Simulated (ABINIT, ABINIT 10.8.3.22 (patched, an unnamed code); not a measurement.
**SiC (F-43m): G0W0 on several meshes in ABINIT**

How does the mesh move the gap of SiC (F-43m)?

Main program and level: ABINIT 10.8.3.22 (patched build); PBE and many-body steps on it, plane waves.

## Step 1: The starting structure

The structure is cubic, space group F-43m (No. 216). The conventional cell has a = 4.358 Å, b = 4.358 Å, c = 4.358 Å, α = 90.00°, β = 90.00°, γ = 90.00°. Nearest to Si lie 4 C at 1.89 Å. Nearest to C lie 4 Si at 1.89 Å. Farther neighbours are not listed.

The cell and positions come from the Crystallography Open Database and are kept as given unless a step says otherwise.

## Step 2: Empty states on the mesh, 6×6×6 mesh, 71 bands

This step: ABINIT 10.8.3.22 (patched build); DFT, PBE, plane waves, norm-conserving pseudopotentials.

The sums over transitions need many empty states on a uniform mesh; this step solves for them.

File run.abi:

```
acell 3*1.0 Angstrom
rprim 
  -0.000000000000 2.179000000000 2.179000000000
  2.179000000000 -0.000000000000 2.179000000000
  2.179000000000 2.179000000000 -0.000000000000
ntypat 2
znucl 14 6
natom 2
typat 1 2
xred 
  0.000000000000 0.000000000000 0.000000000000
  0.250000000000 0.250000000000 0.250000000000
pp_dirpath "pseudos"
pseudos "Si.upf, C.upf"
ecut 37
ngkpt 6 6 6
nshiftk 1
shiftk 0 0 0
kptopt 1
chksymbreak 0
iscf -2
irdden 1
istwfk *1
nband 71
nbdbuf 6
tolwfr 1e-09
nstep 60
prtvol 0
indata_prefix "in"
outdata_prefix "out"
tmpdata_prefix "tmp"
```

The run is started by

```console
$ abinit run.abi > log
```

Numbers of over 12 decimals in the logs are rounded to 6 here.

Output:

```text
.Version 10.8.3.22 of ABINIT. v10.8.2 released Aug 2026.

 Symmetries : space group F-4 3 m (#216); Bravais cF (face-center cubic)
[... echo of the input left out ...]
== DATASET  1 ==================================================================
-   mpi_nproc: 1, omp_nthreads: -1 (-1 if OMP is not activated)

--- !DatasetInfo
iteration_state: {dtset: 1, }
dimensions: {natom: 2, nkpt: 16, mband: 71, nsppol: 1, nspinor: 1, nspden: 1, mpw: 1524, }
cutoff_energies: {ecut:  37.0, pawecutdg:  -1.0, }
[...]
2.94747    2.94747    3.14715    3.14715    3.14715    3.21951    3.28276    3.28276
   3.28276    3.33728    3.84607    4.08315    4.08315    4.08315    4.09190    4.09190
   4.34115    4.34115    4.34115    4.48353    4.62462    4.62641    4.69445
 prteigrs : prtvol=0 or 1, do not print more k-points.

== END DATASET(S) ==============================================================
================================================================================

 -outvars: echo values of variables after computation  --------
            nband          71
             nkpt          16
          spgroup         216
 [... the other variables as echoed above ...]

 Calculation completed.
```

The job ended after 24 s (1 MPI rank of Arm Neoverse V2, shared host; peak memory 0.08 GiB).

Numbers from this step:

- gap: 1.361 eV
- k of the valence top: 0, 0, 0
- k of the conduction bottom: 0.5, 0.5, 0
- least direct gap: 4.553 eV
- k points computed: 16
- lowest point of the top converged band, above the valence top: 102.0770 eV

On this mesh the gap is 1.361 eV.

The density comes from a self-consistent run that is not shown.

## Step 3: Screening, 6×6×6 mesh, 29 bands, screening to 141.5 eV

The RPA dielectric matrix is built and inverted for each q.

This step: RPA screening on PBE, plane waves, norm-conserving pseudopotentials.

run.abi, as its differences from that of step 2:

```diff
@@ -20,10 +20,11 @@
 chksymbreak 0
-iscf -2
-irdden 1
 istwfk *1
-nband 71
-nbdbuf 6
-tolwfr 1e-09
-nstep 60
-prtvol 0
+occopt 1
+irdwfk 1
+optdriver 3
+nband 29
+ecuteps 5.2
+inclvkb 2
+awtr 1
+symchi 1
 indata_prefix "in"
```

The run is started by

```console
$ abinit run.abi > log
```

Output:

```text
.Version 10.8.3.22 of ABINIT. v10.8.2 released Aug 2026.

 Symmetries : space group F-4 3 m (#216); Bravais cF (face-center cubic)
[... echo of the input left out ...]
== DATASET  1 ==================================================================
-   mpi_nproc: 1, omp_nthreads: -1 (-1 if OMP is not activated)

--- !DatasetInfo
iteration_state: {dtset: 1, }
dimensions: {natom: 2, nkpt: 16, mband: 29, nsppol: 1, nspinor: 1, nspden: 1, mpw: 1524, }
cutoff_energies: {ecut:  37.0, pawecutdg:  -1.0, }
electrons: {nelect:   8.00000000E+00, charge:   0.00000000E+00, occopt:   1.00000000E+00, tsmear:   1.00000000E-02, }

 SCREENING: Calculation of the susceptibility and dielectric matrices

 Based on a program developped by R.W. Godby, V. Olevano, G. Onida, and L. Reining.
 Incorporated in ABINIT by V. Olevano, G.-M. Rignanese, and M. Torrent.
.Using double precision arithmetic ; gwpc =  8

[... cell and pseudopotentials left out ...]
--------------------------------------------------------------------------------

 ==== K-mesh for the wavefunctions ====
 Number of points in the irreducible wedge :    16
[... list of points left out ...]
 Together with 24 symmetry operations and time-reversal symmetry
 yields   216 points in the full Brillouin Zone.

 ==== Q-mesh for the screening function ====
 Number of points in the irreducible wedge :    16
[... list of points left out ...]
 Together with 24 symmetry operations and time-reversal symmetry
 yields   216 points in the full Brillouin Zone.

 setmesh: FFT mesh size selected  =    24x   24x   24
          total number of points  =        13824

 vcoul_init : cutoff-mode = AUXILIARY_FUNCTION
 q-points for optical limit:   1
     1)      0.000010    0.000020    0.000030

- screening: taking advantage of time-reversal symmetry
- Maximum band index for partially occupied states nbvw = 4
- Remaining bands to be divided among processors   nbcw = 25
- Number of bands treated by each node ~25

 Number of electrons calculated from density =    8.0000; Expected =    8.0000
 average of density, n =  0.057292
 r_s =    1.6092
 omega_plasma =   23.0888 [eV]

 calculating chi0 at frequencies [eV] :
  1    0.000000E+00    0.000000E+00
  2    0.000000E+00    2.308880E+01

--------------------------------------------------------------------------------
  q-point number  1        q = ( 0.000000, 0.000000, 0.000000) [r.l.u.]
--------------------------------------------------------------------------------
[... chi0 elements left out ...]
 For q-point:  0.000010 0.000020 0.000030
  dielectric constant =   7.0859
  dielectric constant without local fields =   7.7401

  Average fulfillment of the sum rule on Im[epsilon] for q-point    1 :     60.59  [%]
[... wings left out ...]
  q-point number  2        q = ( 0.166667, 0.000000, 0.000000) [r.l.u.]
--------------------------------------------------------------------------------
[... chi0 elements left out ...]
  Average fulfillment of the sum rule on Im[epsilon] for q-point    2 :     86.33  [%]

 [... 14 further q-points ...]
```

It took 20 s on 1 MPI rank; peak memory 0.18 GiB.

Numbers from this step:

```
ε∞ with local fields, on this mesh, along the program's q direction : 7.086
the same without local fields                                       : 7.740
plasma frequency                                                    : 23.09 eV
plane waves in the screening matrix                                 : 65
```

Local fields lower ε∞ by 8 %.

## Step 4: 6×6×6

The self-energy is evaluated for the states that the input lists, and the levels follow from it, in one-shot runs by the linearised quasiparticle equation.

This step: G0W0 on PBE, plane waves, norm-conserving pseudopotentials.

run.abi, as its differences from that of step 3:

```diff
@@ -23,8 +23,17 @@
 irdwfk 1
-optdriver 3
+optdriver 4
 nband 29
+gwcalctyp 0
+ecutsigx 37
+symsigma 1
+nkptgw 2
+kptgw 
+  0.0000000000 0.0000000000 0.0000000000
+  0.5000000000 0.5000000000 0.0000000000
+bdgw 
+  2 8
+  3 6
 ecuteps 5.2
-inclvkb 2
-awtr 1
-symchi 1
+irdscr 1
+ppmodel 1
 indata_prefix "in"
```

The run is started by

```console
$ abinit run.abi > log
```

Output:

```text
.Version 10.8.3.22 of ABINIT. v10.8.2 released Aug 2026.

 Symmetries : space group F-4 3 m (#216); Bravais cF (face-center cubic)
[... echo of the input left out ...]
== DATASET  1 ==================================================================
-   mpi_nproc: 1, omp_nthreads: -1 (-1 if OMP is not activated)

--- !DatasetInfo
iteration_state: {dtset: 1, }
dimensions: {natom: 2, nkpt: 16, mband: 29, nsppol: 1, nspinor: 1, nspden: 1, mpw: 1524, }
cutoff_energies: {ecut:  37.0, pawecutdg:  -1.0, }
electrons: {nelect:   8.00000000E+00, charge:   0.00000000E+00, occopt:   1.00000000E+00, tsmear:   1.00000000E-02, }

 SIGMA: Calculation of the GW corrections

 Based on a program developped by R.W. Godby, V. Olevano, G. Onida, and L. Reining.
 Incorporated in ABINIT by V. Olevano, G.-M. Rignanese, and M. Torrent.
.Using double precision arithmetic ; gwpc =  8

[... cell and pseudopotentials left out ...]
--------------------------------------------------------------------------------

 ==== K-mesh for the wavefunctions ====
 Number of points in the irreducible wedge :    16
[... list of points left out ...]
 Together with 24 symmetry operations and time-reversal symmetry
 yields   216 points in the full Brillouin Zone.

 ==== Q-mesh for screening function ====
 Number of points in the irreducible wedge :    16
[... list of points left out ...]
 Together with 24 symmetry operations and time-reversal symmetry
 yields   216 points in the full Brillouin Zone.

 vcoul_init : cutoff-mode = AUXILIARY_FUNCTION
 q-points for optical limit:   1
     1)      0.000010    0.000020    0.000030
 setmesh: FFT mesh size selected  =    32x   32x   32
          total number of points  =        32768

 Number of electrons calculated from density =    8.0000; Expected =    8.0000
 average of density, n =  0.057292
 r_s =    1.6092
 omega_plasma =   23.0888 [eV]

 === KS Band Gaps ===
  >>>> For spin  1
   Minimum direct gap =   4.5530 [eV], located at k-point      :   0.5000  0.5000  0.0000
   Fundamental gap    =   1.3613 [eV], Top of valence bands at :   0.0000  0.0000  0.0000
                                       Bottom of conduction at :   0.5000  0.5000  0.0000
 SIGMA fundamental parameters:
 PLASMON POLE MODEL  1
 number of plane-waves for SigmaX                 1459
 number of plane-waves for SigmaC and W             65
 number of plane-waves for wavefunctions          1459
 number of bands                                    29
 number of independent spin polarizations            1
 number of spinorial components                      1
 number of k-points in IBZ                          16
 number of q-points in IBZ                          16
 number of symmetry operations                      24
 number of k-points in BZ                          216
 number of q-points in BZ                          216
 number of frequencies for dSigma/dE                 9
 frequency step for dSigma/dE [eV]                0.25
 number of omega for Sigma on real axis              0
 max omega for Sigma on real axis  [eV]           0.00
 zcut for avoiding poles [eV]                     0.10

 EPSILON^-1 parameters (SCR file):
 dimension of the eps^-1 matrix on file             65
 dimension of the eps^-1 matrix used                65
 number of plane-waves for wavefunctions          1459
 number of bands                                    29
 number of q-points in IBZ                          16
 number of frequencies                               2
 number of real frequencies                          1
 number of imag frequencies                          1

 matrix elements of self-energy operator (all in [eV])

 Perturbative Calculation

--- !SelfEnergy_ee
iteration_state: {dtset: 1, }
kpoint     : [   0.000,    0.000,    0.000, ]
spin       : 1
KS_gap     :    6.223
QP_gap     :    7.114
Delta_QP_KS:    0.891
data: !SigmaeeData |
     Band     E0 <VxcDFT>   SigX SigC(E0)      Z dSigC/dE  Sig(E)    E-E0       E
        2   6.835 -14.930 -17.579   2.518   0.797  -0.255 -15.035  -0.105   6.730
        3   6.835 -14.930 -17.579   2.518   0.797  -0.255 -15.035  -0.105   6.730
        4   6.835 -14.930 -17.579   2.518   0.797  -0.255 -15.035  -0.105   6.730
        5  13.058 -13.213  -7.543  -4.680   0.794  -0.259 -12.427   0.786  13.844
        6  14.146 -11.327  -5.827  -4.659   0.806  -0.241 -10.649   0.678  14.824
        7  14.146 -11.327  -5.827  -4.659   0.806  -0.241 -10.649   0.678  14.824
        8  14.146 -11.327  -5.827  -4.659   0.806  -0.241 -10.649   0.678  14.824

--- !SelfEnergy_ee
iteration_state: {dtset: 1, }
kpoint     : [   0.500,    0.500,    0.000, ]
spin       : 1
KS_gap     :    4.553
QP_gap     :    5.500
Delta_QP_KS:    0.947
data: !SigmaeeData |
     Band     E0 <VxcDFT>   SigX SigC(E0)      Z dSigC/dE  Sig(E)    E-E0       E
        3   3.643 -13.567 -17.441   3.223   0.786  -0.272 -14.079  -0.511   3.132
        4   3.643 -13.567 -17.441   3.223   0.786  -0.272 -14.079  -0.511   3.132
        5   8.196 -10.505  -6.372  -3.603   0.822  -0.216 -10.069   0.436   8.632
        6  11.168 -10.770  -5.961  -4.031   0.825  -0.212 -10.129   0.641  11.810

== END DATASET(S) ==============================================================
================================================================================

 -outvars: echo values of variables after computation  --------
           etotal      0.0000000000E+00
            nband          29
             nkpt          16
          spgroup         216
 [... the other variables as echoed above ...]

 Calculation completed.
```

Wall time 3.6 s (1 MPI rank); peak memory 0.18 GiB.

This step gave:

```yaml
g0w0_gap_on_the_points_computed: 1.902 eV
starting_gap_on_the_mesh: 1.361 eV
k_of_the_valence_top: 0, 0, 0
k_of_the_conduction_bottom: 0.5, 0.5, 0
z_at_the_valence_top: 0.797
z_at_the_conduction_bottom: 0.822
least_direct_g0w0_gap_on_the_computed_points: 5.5 eV
```

The gap on the mesh goes from 1.36 eV to 1.90 eV, a correction of +0.54 eV.

## Step 5: Empty states on the mesh, 4×4×4 mesh, 33 bands

This step: DFT, PBE, plane waves, norm-conserving pseudopotentials.

run.abi, as its differences from that of step 4:

```diff
@@ -15,3 +15,3 @@
 ecut 37
-ngkpt 6 6 6
+ngkpt 4 4 4
 nshiftk 1
@@ -20,20 +20,10 @@
 chksymbreak 0
+iscf -2
+irdden 1
 istwfk *1
-occopt 1
-irdwfk 1
-optdriver 4
-nband 29
-gwcalctyp 0
-ecutsigx 37
-symsigma 1
-nkptgw 2
-kptgw 
-  0.0000000000 0.0000000000 0.0000000000
-  0.5000000000 0.5000000000 0.0000000000
-bdgw 
-  2 8
-  3 6
-ecuteps 5.2
-irdscr 1
-ppmodel 1
+nband 33
+nbdbuf 4
+tolwfr 1e-09
+nstep 60
+prtvol 0
 indata_prefix "in"
```

The run is started by

```console
$ abinit run.abi > log
```

Output:

```text
.Version 10.8.3.22 of ABINIT. v10.8.2 released Aug 2026.

 Symmetries : space group F-4 3 m (#216); Bravais cF (face-center cubic)
[... echo of the input left out ...]
== DATASET  1 ==================================================================
-   mpi_nproc: 1, omp_nthreads: -1 (-1 if OMP is not activated)

--- !DatasetInfo
iteration_state: {dtset: 1, }
dimensions: {natom: 2, nkpt: 8, mband: 33, nsppol: 1, nspinor: 1, nspden: 1, mpw: 1524, }
cutoff_energies: {ecut:  37.0, pawecutdg:  -1.0, }
[...]
1.48606    1.48606    1.77947    1.77947    1.77947    1.82670    1.82670    2.00745
   2.00745    2.00745    2.43891    2.46073    2.46073    2.46073    2.53425    2.53429
   2.57367
 prteigrs : prtvol=0 or 1, do not print more k-points.

== END DATASET(S) ==============================================================
================================================================================

 -outvars: echo values of variables after computation  --------
            nband          33
             nkpt           8
          spgroup         216
 [... the other variables as echoed above ...]

 Calculation completed.
```

Wall time 5.5 s (1 MPI rank); peak memory 0.06 GiB.

This step gave:

```
gap                                                           : 1.361 eV
k of the valence top                                          : 0, 0, 0
k of the conduction bottom                                    : 0.5, 0.5, 0
least direct gap                                              : 4.553 eV
k points computed                                             : 8
lowest point of the top converged band, above the valence top : 53.1653 eV
```

On this mesh the gap is 1.361 eV.

## Step 6: Screening, 4×4×4 mesh, 29 bands, screening to 141.5 eV

This step: RPA screening on PBE, plane waves, norm-conserving pseudopotentials.

run.abi, as its differences from that of step 5:

```diff
@@ -20,10 +20,11 @@
 chksymbreak 0
-iscf -2
-irdden 1
 istwfk *1
-nband 33
-nbdbuf 4
-tolwfr 1e-09
-nstep 60
-prtvol 0
+occopt 1
+irdwfk 1
+optdriver 3
+nband 29
+ecuteps 5.2
+inclvkb 2
+awtr 1
+symchi 1
 indata_prefix "in"
```

The run is started by

```console
$ abinit run.abi > log
```

Output:

```text
.Version 10.8.3.22 of ABINIT. v10.8.2 released Aug 2026.

 Symmetries : space group F-4 3 m (#216); Bravais cF (face-center cubic)
[... echo of the input left out ...]
== DATASET  1 ==================================================================
-   mpi_nproc: 1, omp_nthreads: -1 (-1 if OMP is not activated)

--- !DatasetInfo
iteration_state: {dtset: 1, }
dimensions: {natom: 2, nkpt: 8, mband: 29, nsppol: 1, nspinor: 1, nspden: 1, mpw: 1524, }
cutoff_energies: {ecut:  37.0, pawecutdg:  -1.0, }
electrons: {nelect:   8.00000000E+00, charge:   0.00000000E+00, occopt:   1.00000000E+00, tsmear:   1.00000000E-02, }

 SCREENING: Calculation of the susceptibility and dielectric matrices

 Based on a program developped by R.W. Godby, V. Olevano, G. Onida, and L. Reining.
 Incorporated in ABINIT by V. Olevano, G.-M. Rignanese, and M. Torrent.
.Using double precision arithmetic ; gwpc =  8

[... cell and pseudopotentials left out ...]
--------------------------------------------------------------------------------

 ==== K-mesh for the wavefunctions ====
 Number of points in the irreducible wedge :     8
[... list of points left out ...]
 Together with 24 symmetry operations and time-reversal symmetry
 yields    64 points in the full Brillouin Zone.

 ==== Q-mesh for the screening function ====
 Number of points in the irreducible wedge :     8
[... list of points left out ...]
 Together with 24 symmetry operations and time-reversal symmetry
 yields    64 points in the full Brillouin Zone.

 setmesh: FFT mesh size selected  =    24x   24x   24
          total number of points  =        13824

 vcoul_init : cutoff-mode = AUXILIARY_FUNCTION
 q-points for optical limit:   1
     1)      0.000010    0.000020    0.000030

- screening: taking advantage of time-reversal symmetry
- Maximum band index for partially occupied states nbvw = 4
- Remaining bands to be divided among processors   nbcw = 25
- Number of bands treated by each node ~25

 Number of electrons calculated from density =    8.0000; Expected =    8.0000
 average of density, n =  0.057292
 r_s =    1.6092
 omega_plasma =   23.0888 [eV]

 calculating chi0 at frequencies [eV] :
  1    0.000000E+00    0.000000E+00
  2    0.000000E+00    2.308880E+01

--------------------------------------------------------------------------------
  q-point number  1        q = ( 0.000000, 0.000000, 0.000000) [r.l.u.]
--------------------------------------------------------------------------------
[... chi0 elements left out ...]
 For q-point:  0.000010 0.000020 0.000030
  dielectric constant =   8.7137
  dielectric constant without local fields =   9.4906

  Average fulfillment of the sum rule on Im[epsilon] for q-point    1 :     60.33  [%]
[... wings left out ...]
  q-point number  2        q = ( 0.250000, 0.000000, 0.000000) [r.l.u.]
--------------------------------------------------------------------------------
[... chi0 elements left out ...]
  Average fulfillment of the sum rule on Im[epsilon] for q-point    2 :     82.02  [%]

 [... 6 further q-points ...]
```

Run time: 4 s. Hardware: 1 MPI rank; peak memory 0.11 GiB.

This step gave:

| Item | Value |
| --- | --- |
| ε∞ with local fields, on this mesh, along the program's q direction | 8.714 |
| the same without local fields | 9.491 |
| plasma frequency | 23.09 eV |
| plane waves in the screening matrix | 65 |

[end of part 1 of 2]

[Paths, hosts, dates, memory and timing lines, banners, echoed tables and standing remarks are left out of the program output.]

[Logs are printed without paths, hosts, clocks, repeated set-up lines and the standing remarks that a program may print on its own settings, such as how far it seeks lower states.]

[Runs of the session that timed out or met a known fault of the program may be left out.]

[Hosts, paths, dates, database ids (printed as entryN), source tags and the programs' standing remarks are cut or masked in the printed files.]

[G0W0 gaps are taken among the corrected bands and points alone; a level outside them can change the order at an edge.]

[Where the unnamed code stands beside ABINIT at settings called matched, ABINIT's density can come from a denser mesh and the files from another edition; pairs whose starting gaps differed by over 0.03 eV were left out, so agreement reads better than it is.]
